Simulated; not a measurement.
# LiF (Fm-3m): Pb_Li, q = +1, part 2 of 2

Wanted: the geometry of Pb_Li at charge +1 in LiF (Fm-3m), and the states that it brings. We take a cell of 54 host atoms with 1 Li taken out and 1 Pb put in.

Plane-wave PAW DFT, PBEsol; relaxation and single points of a defect supercell at fixed charge in a uniform background.

So far: The structure; Relaxing the atoms, PBEsol.

### 3. Single point

Level of this step: plane-wave PAW DFT, PBEsol; single point of a charged defect supercell on the structure relaxed with PBEsol; PAW set soft_1.

Defect states can disperse in a cell of this size, so the energy is taken again at a 2×2×2 shifted mesh, on the relaxed structure. This run also reports how far each state near the gap is spread.

The sampling is now a 2×2×2 shifted mesh.

Input file qp1.point/input.yaml:

```yaml
crystal:
  checkpoint: "../qp1.relax.run"
  host: checkpoint
total_charge: 1
basis:
  ecutwfc: 420
  xc_grid: 2
hamiltonian:
  xc: pbesol
  pseudopotentials: { kind: paw, paw: { folder: soft_1 }, xc_functional: pbe }
kpoints:
  mp_grid: { grid: [2, 2, 2], shift: [0.5, 0.5, 0.5] }
scf:
  occupations: { method: fermi_dirac, width: 0.01 }
  max_iter: 60
output:
  forces: true
  eigenvalues: true
  charged_corrections:
    epsilon: 2.09
    static_epsilon: 9.46
    defect_position: [0.666667, 0.666667, 0.333333]
  eigenstates: { localisation: true }
  populations: true
  band_densities: [{ bands: [v1, v1] }, { bands: [c1, c1] }]
  write_density: true
  write_potential: true
  volumetric_format: npy
checkpoint:
  read: "../qp1.relax.run"
  write: "../qp1.point.run"
  compress: false
  write_wavefunctions: false
  write_every: 100000
```

Command:

```bash
> dft run input.yaml --threads 4 --pin off --max-ram 7536MiB --backend cpu --events-out ev --progress --plain --runs-dir out
```

Numbers of over 12 decimals in the logs are rounded to 6 here.

The program printed:

```text
[...]
crystal.checkpoint: the structure is that of <dir>, a `relax` run, at its step 5: its result, under pbesol at a charge of 1 e; 54 atoms read, 0 with a starting moment; crystal.structure_sha256 for this input is
[...]
Crystal: 54 atoms, lattice volume = 434.138 Å³
Basis set: ecut = 420 eV, 8441 PW (Γ), exchange–correlation on 120×120×120 points (8 copies of the dense FFT grid, shifted against one another)
Bands: 194, of which v1, the nominal top of the filled ones, is band 140 counted from 1 (139 counted from 0)
Symmetry: 1 space group operations
[...]
k-points: 4 of 8 (time reversal used)
[...]
Stability of the state it starts from, as read at its close in the unpolarized treatment: not read negative (Ritz values of 1 − χ₀K, real part plus size of imaginary part, from 1.0 to 1.2, by its mixing steps under no symmetry)
[...]
iter 1 solved again at ethr=7.60e-7 eV; its pass at ethr=3.10e-3 eV (dr2=2.13e-3 eV) is discarded
[...]
SCF iter   6: F=-38731.499063 eV  HF=-38731.499063 eV  |F-HF|=1.94e-9  |Δ(HF+E_count)|=   2.62e-9  Δρ=1.63e-6  dr2=1.07e-8  ethr=3.57e-11  ⟨swp⟩=17.2  Hψ=5846  notcnv=0
SCF 1 converged in 6 iterations: F = -38731.499063 eV  dr2 = 1.07e-8
[...]
SCF converged after 6 iterations
Free energy (F): -38731.499063 eV
[...]
Internal energy: -38731.499063 eV  (E = F + TS)
E sigma→0 (E₀):  -38731.499063 eV
Fermi energy:    6.818608 eV
[...]
--- Forces (eV/Å), atoms counted from 1 ---
  atom   1  Li    -0.00055081    -0.00126337    -0.00126563
  atom   2  F     -0.00179788    -0.00180496     0.00025226
  [... 12 atoms left out ...]
  atom  15  Li     0.00016746    -0.00610335    -0.00663291
  [... 12 atoms left out ...]
  atom  28  F      0.00186080     0.00229466    -0.01233018
  [... 3 atoms left out ...]
  atom  32  F      0.00308988    -0.01243315     0.00071081
  [... 1 atom left out ...]
  atom  34  F      0.01304119    -0.00207228     0.00033085
  [... 4 atoms left out ...]
  atom  39  Li    -0.00510448     0.00085047    -0.00560451
  [... 4 atoms left out ...]
  atom  44  F     -0.01238501     0.00248343     0.00191348
  [... 1 atom left out ...]
  atom  46  F     -0.00257928     0.01213761     0.00115829
  [... 3 atoms left out ...]
  atom  50  F     -0.00283171    -0.00164218     0.01151296
  atom  51  Pb     0.00144407    -0.00124383    -0.00255085
  [... 1 atom left out ...]
  atom  53  Li    -0.00612380    -0.00576141     0.00028048
  [... 1 atom left out ...]
  max |Σ_I F_I| component: 2.89e-6 eV/Å
--- Charged-cell corrections in eV (Makov–Payne, q = +1.000 e, ε = 2.090 of the electrons, 9.460 with the ions) ---
[...]
E_corr1          = +1.314032  (monopole, q²α_M/2εL)
  F Makov-Payne    = n/a  (the rows are of the electrons' constant alone; dft place-levels tells what screens the charge)
[...]
--- Band table (eV) ---
[...]
[... further k-points left out ...]
--- Löwdin populations: 54 sites ---
  site symbol       q [e]
     0     Li      2.2172
     1      F      7.7186
  [... 12 atoms left out ...]
    14     Li      2.2185
  [... 12 atoms left out ...]
    27      F      7.6269
  [... 3 atoms left out ...]
    31      F      7.6269
  [... 1 atom left out ...]
    33      F      7.6269
  [... 4 atoms left out ...]
    38     Li      2.2185
  [... 4 atoms left out ...]
    43      F      7.6267
  [... 1 atom left out ...]
    45      F      7.6267
  [... 3 atoms left out ...]
    49      F      7.6266
    50     Pb     12.9653
  [... 1 atom left out ...]
    52     Li      2.2186
  [... 1 atom left out ...]
  spilling = 0.005665 (of n_electrons = 280.000000)
--- Band densities, each state counted as filled ---
  window                                       electrons  max residual (eV)  cut levels
  bands: [v1, v1]                               2.000000             2.9e-9           0
  bands: [c1, c1]                               2.000000             3.7e-4           0
```

Run time: 27 s. Hardware: 4 threads of Arm Neoverse V1, shared host; peak memory 1.8 GiB.

Reading the cycles: dr2 is the Hartree energy of the density residual (eV), the measure of convergence; HF is the Harris–Foulkes estimate of the energy, which meets the free energy F at convergence.

Under PBEsol at a 2×2×2 shifted mesh the largest force component on this structure is 0.01 eV/Å.

States next to the filling edge at the first k-point, on the run's own zero (eigenstates.tsv). The participation number counts the atoms that a state is spread over, of 54; bands count from 0.

| spin | band | energy (eV) | occupation | participation | largest share on | share |
| --- | --- | --- | --- | --- | --- | --- |
| both | 134 | 1.692 | 2.00 | 24.2 | F38 | 0.06 |
| both | 135 | 1.739 | 2.00 | 23.5 | F42 | 0.06 |
| both | 136 | 1.740 | 2.00 | 23.4 | F2 | 0.06 |
| both | 137 | 1.820 | 2.00 | 27.0 | F10 | 0.05 |
| both | 138 | 1.820 | 2.00 | 27.0 | F48 | 0.05 |
| both | 139 | 3.881 | 2.00 | 6.6 | Pb51 | 0.30 |
| both | 140 | 9.660 | 0.00 | 8.2 | Pb51 | 0.30 |
| both | 141 | 9.758 | 0.00 | 7.6 | Pb51 | 0.31 |
| both | 142 | 9.761 | 0.00 | 7.6 | Pb51 | 0.31 |
| both | 143 | 11.653 | 0.00 | 50.7 | F6 | 0.03 |
| both | 144 | 12.390 | 0.00 | 35.9 | F52 | 0.04 |

Under PBEsol at the first k-point of a 2×2×2 shifted mesh, the highest filled state is spread over 7 of 54 atoms, and the lowest empty one, 5.78 eV above it, is spread over 8 of 54 atoms.

Valence electrons by atom (Löwdin), nearest atoms first, with the excess over far atoms of the same element, which can also hold differences between inequivalent host sites (the log counts sites from 0):

| atom | distance from the centre (Å) | electrons | excess |
| --- | --- | --- | --- |
| Pb51 | 0.00 | 12.965 | - |
| F46 | 2.28 | 7.627 | -0.092 |
| F34 | 2.28 | 7.627 | -0.092 |
| F28 | 2.28 | 7.627 | -0.092 |
| F50 | 2.28 | 7.627 | -0.092 |
| F44 | 2.28 | 7.627 | -0.092 |
| F32 | 2.28 | 7.627 | -0.092 |
| Li53 | 2.97 | 2.219 | 0.002 |

Smooth density of the highest filled band in the ac plane at fractional y = 0.667, through the centre, with atoms of Li and Pb within 0.45 Å of it.

Ten even steps from '_' (-0.34 Å⁻³) to '@' (0.12 Å⁻³), each cell a mean:
```
################################################
################################################
################################################
################################################
################################################
################################################
################################################
################################################
################################################
################################################
################################################
################################################
########################%%%%@@@@%%##############
########################%%@@@@@@@@%%############
########################%%@@%%==**@@%%##########
########################%%@@%%..__**@@%%########
##########################%%@@**..==@@@@########
############################%%@@%%%%@@@@########
##############################%%@@@@@@%%########
################################%%%%%%%%########
################################################
################################################
################################################
################################################
```
Columns run along a (8.5 Å), rows up along c (8.5 Å). Atoms in or near the plane, at fractional coordinates: Li at (0.02, 0.98), Li at (0.02, 0.33), Li at (0.00, 0.67), Li at (0.33, 0.00), Li at (0.32, 0.33), Li at (0.32, 0.68), Li at (0.67, 0.98), Pb at (0.67, 0.33), Li at (0.67, 0.68).

Smooth density of the lowest empty band in the ac plane at fractional y = 0.667, through the centre, with atoms of Li and Pb within 0.45 Å of it.

Values in units of 1e-2 Å⁻³, 13 rows by 16 columns, each cell a mean:
```
0.3 0.2 0.0 0.0 0.0 0.0 0.0 0.0 0.0 0.0 0.2 0.2 0.1 0.2 0.2 0.1
0.0 0.0 0.0 0.0 0.0 0.0 0.0 0.0 0.0 0.0 0.0 0.0 0.0 0.0 0.0 0.0
0.0 0.0 0.0 0.0 0.0 0.0 0.0 0.0 0.0 0.0 0.0 0.0 0.0 0.0 0.0 0.0
0.0 0.0 0.0 0.0 0.3 0.2 0.1 0.2 0.2 0.1 0.2 0.1 0.0 0.0 0.0 0.0
0.0 0.0 0.0 0.0 0.1 0.3 0.6 0.9 0.9 0.8 0.6 0.2 0.1 0.0 0.0 0.0
0.0 0.0 0.0 0.0 0.1 0.5 1.5 2.6 3.1 3.0 2.3 1.2 0.4 0.1 0.0 0.0
0.0 0.0 0.0 0.0 0.1 0.5 1.7 4.2 6.6 6.6 5.7 3.9 1.7 0.5 0.2 0.0
0.1 0.0 0.0 0.0 0.1 0.4 1.6 4.3 6.9 3.8 4.8 4.3 4.5 2.1 0.8 0.1
0.3 0.1 0.0 0.0 0.2 0.3 1.0 2.9 5.7 4.0 9.9 7.8 4.5 4.9 2.2 0.6
0.3 0.1 0.0 0.0 0.0 0.1 0.3 1.1 2.9 4.8 4.2 4.8 4.4 6.7 3.3 1.2
0.4 0.1 0.0 0.0 0.0 0.0 0.1 0.3 0.8 2.3 4.7 6.0 6.9 6.2 3.4 1.3
0.4 0.1 0.0 0.0 0.0 0.0 0.0 0.1 0.2 0.6 1.7 2.8 3.3 3.2 2.4 1.2
0.2 0.1 0.0 0.0 0.0 0.0 0.0 0.0 0.0 0.1 0.3 0.7 0.9 1.0 0.9 0.6
```
Columns run along a (8.5 Å), rows up along c (8.5 Å). Atoms in or near the plane, at fractional coordinates: Li at (0.02, 0.98), Li at (0.02, 0.33), Li at (0.00, 0.67), Li at (0.33, 0.00), Li at (0.32, 0.33), Li at (0.32, 0.68), Li at (0.67, 0.98), Pb at (0.67, 0.33), Li at (0.67, 0.68).

Valence density in the ac plane at fractional y = 0.667, through the centre, with atoms of Li and Pb within 0.45 Å of it. It is the smooth field of the valence electrons, not physical close to the nuclei.

Values in e/Å³, 13 rows by 16 columns, each cell a mean:
```
4.3 1.3 0.1 0.1 0.3 2.5 1.2 0.1 0.1 0.2 3.0 3.0 0.1 0.1 0.1 0.6
0.1 0.1 0.1 0.1 0.1 0.1 0.1 0.1 0.1 0.1 0.1 0.2 0.1 0.1 0.1 0.1
0.1 0.1 0.1 0.1 0.1 0.1 0.1 0.1 0.1 0.1 0.1 0.1 0.1 0.1 0.1 0.1
1.5 0.1 0.1 0.1 2.5 3.1 0.2 0.1 0.1 0.4 3.9 1.5 0.1 0.1 0.1 2.0
4.7 0.5 0.1 0.1 1.0 3.7 0.6 0.1 0.1 0.1 2.4 2.6 0.1 0.1 0.1 1.9
0.3 0.1 0.1 0.1 0.1 0.1 0.1 0.1 0.1 0.1 0.1 0.1 0.1 0.1 0.1 0.1
0.1 0.1 0.1 0.1 0.1 0.1 0.1 0.1 0.2 0.4 0.4 0.2 0.1 0.1 0.1 0.1
0.7 0.1 0.1 0.1 0.7 0.5 0.1 0.1 0.5 2.3 3.3 1.5 0.3 0.1 0.1 0.6
5.9 1.1 0.1 0.1 2.6 5.3 0.5 0.1 0.3 2.4 6.3 5.3 1.4 0.2 0.1 1.4
0.9 0.5 0.1 0.1 0.2 1.0 0.3 0.1 0.1 0.5 2.3 3.5 1.7 0.3 0.1 0.1
0.1 0.1 0.1 0.1 0.1 0.1 0.1 0.1 0.1 0.1 0.2 0.5 0.4 0.2 0.1 0.1
0.1 0.1 0.1 0.1 0.2 0.1 0.1 0.1 0.1 0.1 0.1 0.1 0.1 0.1 0.1 0.1
3.0 0.3 0.1 0.1 1.5 4.7 0.7 0.1 0.1 0.4 3.3 1.1 0.1 0.1 0.1 1.4
```
Columns run along a (8.5 Å), rows up along c (8.5 Å). Atoms in or near the plane, at fractional coordinates: Li at (0.02, 0.98), Li at (0.02, 0.33), Li at (0.00, 0.67), Li at (0.33, 0.00), Li at (0.32, 0.33), Li at (0.32, 0.68), Li at (0.67, 0.98), Pb at (0.67, 0.33), Li at (0.67, 0.68).

From the caveats of place-levels on the PBEsol run of this state at a 2×2×2 shifted mesh, each cut to its opening words:

- charge +1: it parts from the run at its places by a charge that spreads by about 1.2 Å along one vector (1.2 Å or more is wide), by its potential at epsilon 2.09, taken [...]
- charge +1: its alignment with the host at atomic sites is doubtful: the cell is too small to show whether the defect's potential has decayed: take a larger one

### 4. Summary of results

| Item | Value |
| --- | --- |
| charge | +1 |
| total moment | none, the run has no spin polarisation |
| energy gained in the first finished relaxation of this state as set up | 5.87 eV, from the randomly displaced start |
| largest displacement from the ideal sites | 0.28 Å |
| neighbours of Pb51 | F 2.28, F 2.28, F 2.28, F 2.28, F 2.28, F 2.28 Å |
| move of Pb51 off its site | 0.00 Å |
| highest filled state at the first k-point | spread over 7 of 54 atoms |
| lowest empty state at the first k-point | 5.78 eV above it, spread over 8 of 54 atoms |

**Reading.** At charge +1 the cell relaxes by 5.87 eV from its start (a figure that depends in part on that start) in its first finished relaxation; after the last one (PBEsol) atoms stand up to 0.28 Å from the ideal sites; at the first k-point the highest filled state is spread over 7 of 54 atoms and the lowest empty one lies 5.78 eV above it. place-levels (PBEsol) holds charge +1 at 0 μB, and puts (+1/0) at 6.94 eV above the valence top, with a gap of 9.06 eV. The energy fell by 5.872 eV from the randomly displaced start; against the sites as typed, F50 ends farthest off, by 0.28 Å, once the mean shift is taken out. Against a neutral run at the same places, place-levels reads the difference in charge as wide (1.21 Å where it is widest against the cell, wide from 1.20 Å); the carrier so read can be that of either run. Limits: the images are only 8.5 Å apart; PBEsol makes the gap too small and tends to spread out bound carriers; spin–orbit coupling, which can matter with heavy atoms, is left out.

[Logs are printed without paths, hosts, clocks, repeated set-up lines and the standing remarks that a program may print on its own settings, such as how far it seeks lower states.]

[Hosts, paths, dates, database ids (printed as entryN), source tags and the programs' standing remarks are cut or masked in the printed files.]

[A defect's name tells the site on which it was built; relaxed atoms can leave that site.]

[For some hosts the program warned that the k-mesh of the response run may be too coarse for force constants and the static dielectric constant; such warnings are not shown here.]
